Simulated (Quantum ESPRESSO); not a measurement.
The Cd K edge of atom 1 in CdO (Monteponite, Fm-3m), with 6 O at 2.35 Å (octahedral, site symmetry m-3m), was computed in 2 ways: excited-electron core hole (neutral cell) and no core hole. Program and functional: Quantum ESPRESSO XSpectra, PBE, Lorentzian half width 3.64 eV (not a setting of the program: the run's 0.4 eV curve was folded afterwards with a further Lorentzian); cells of 2 and 12 atoms (the run without a hole in the smaller).

Each run is counted from its own lowest empty level or Fermi level and scaled to a mean of 1 over its first 20 eV.

| E (eV) | run 1 | run 2 |
| --- | --- | --- |
| -2.00 | 0.33 | 0.19 |
| -1.25 | 0.39 | 0.22 |
| -0.50 | 0.45 | 0.24 |
| 0.25 | 0.53 | 0.27 |
| 1.00 | 0.61 | 0.31 |
| 1.75 | 0.71 | 0.35 |
| 2.50 | 0.82 | 0.40 |
| 3.25 | 0.93 | 0.46 |
| 4.00 | 1.05 | 0.53 |
| 4.75 | 1.16 | 0.61 |
| 5.50 | 1.25 | 0.70 |
| 6.25 | 1.33 | 0.79 |
| 7.00 | 1.37 | 0.90 |
| 7.75 | 1.39 | 1.01 |
| 8.50 | 1.39 | 1.13 |
| 9.25 | 1.35 | 1.24 |
| 10.00 | 1.28 | 1.35 |
| 10.75 | 1.19 | 1.44 |
| 11.50 | 1.10 | 1.51 |
| 12.25 | 1.02 | 1.55 |
| 13.00 | 0.95 | 1.54 |
| 13.75 | 0.90 | 1.48 |
| 14.50 | 0.86 | 1.40 |
| 15.25 | 0.83 | 1.31 |
| 16.00 | 0.81 | 1.23 |
| 16.75 | 0.80 | 1.16 |
| 17.50 | 0.80 | 1.10 |
| 18.25 | 0.81 | 1.06 |
| 19.00 | 0.82 | 1.03 |
| 19.75 | 0.84 | 1.00 |
| 20.50 | 0.86 | 1.00 |
| 21.25 | 0.88 | 1.00 |
| 22.00 | 0.89 | 1.01 |
| 22.75 | 0.89 | 1.03 |
| 23.50 | 0.88 | 1.06 |
| 24.25 | 0.87 | 1.08 |
| 25.00 | 0.85 | 1.10 |
| 25.75 | 0.84 | 1.11 |
| 26.50 | 0.83 | 1.10 |
| 27.25 | 0.83 | 1.08 |
| 28.00 | 0.84 | 1.06 |
| 28.75 | 0.84 | 1.04 |
| 29.50 | 0.85 | 1.02 |
| 30.25 | 0.86 | 1.01 |
| 31.00 | 0.86 | 1.01 |
| 31.75 | 0.87 | 1.01 |

Question: Which run is which?

Run 1: excited-electron core hole (neutral cell) (area from −2 to 6 eV 6.2, main maxima 7.9 eV (1.39) and 22.5 eV (0.89)). Run 2: no core hole (area from −2 to 6 eV 3.2, main maxima 12.4 eV (1.55) and 25.7 eV (1.11)). With each curve scaled to its own mean, the area from −2 to 6 eV with the hole is 6.2 against 3.2, and the centre of weight from −1 to 20 eV moves by -2.0 eV: the hole pulls the absorber's empty states down.

Measured cost of this study's runs, whether or not they are used above (PBE, CdO, cutoff 47 Ry), all on 4 MPI ranks of Intel Xeon 6975P-C (Granite Rapids), shared host:

| program | run | atoms | k-mesh | core hole | wall time |
| --- | --- | --- | --- | --- | --- |
| Quantum ESPRESSO's pw.x | SCF | 2 | 10×10×10 | – | 5.9 s |
| Quantum ESPRESSO's xspectra.x | absorption spectrum | 2 | 9×9×9 | – | 15 s |
| Quantum ESPRESSO's pw.x | SCF | 12 | 5×5×5 | XCH | 90 s |
| Quantum ESPRESSO's xspectra.x | absorption spectrum | 12 | 5×5×5 | XCH | 2.4 min |

Each time is that of one step. Some steps read the files of earlier runs, which need not all be listed here.

[Hosts, paths, dates, database ids (printed as entryN), source tags and the programs' standing remarks are cut or masked in the printed files.]

[Lists of maxima count a maximum above −3 eV only where it reaches 4 % of the highest in the window and stands out from its surroundings by 2 % of it (1.5 % where it reaches 55 %); shoulders and weaker maxima are passed over, and of the rest the first, up to two pre-edge ones and the few strongest are named.]

[This study's Quantum ESPRESSO runs used version 7.5.]
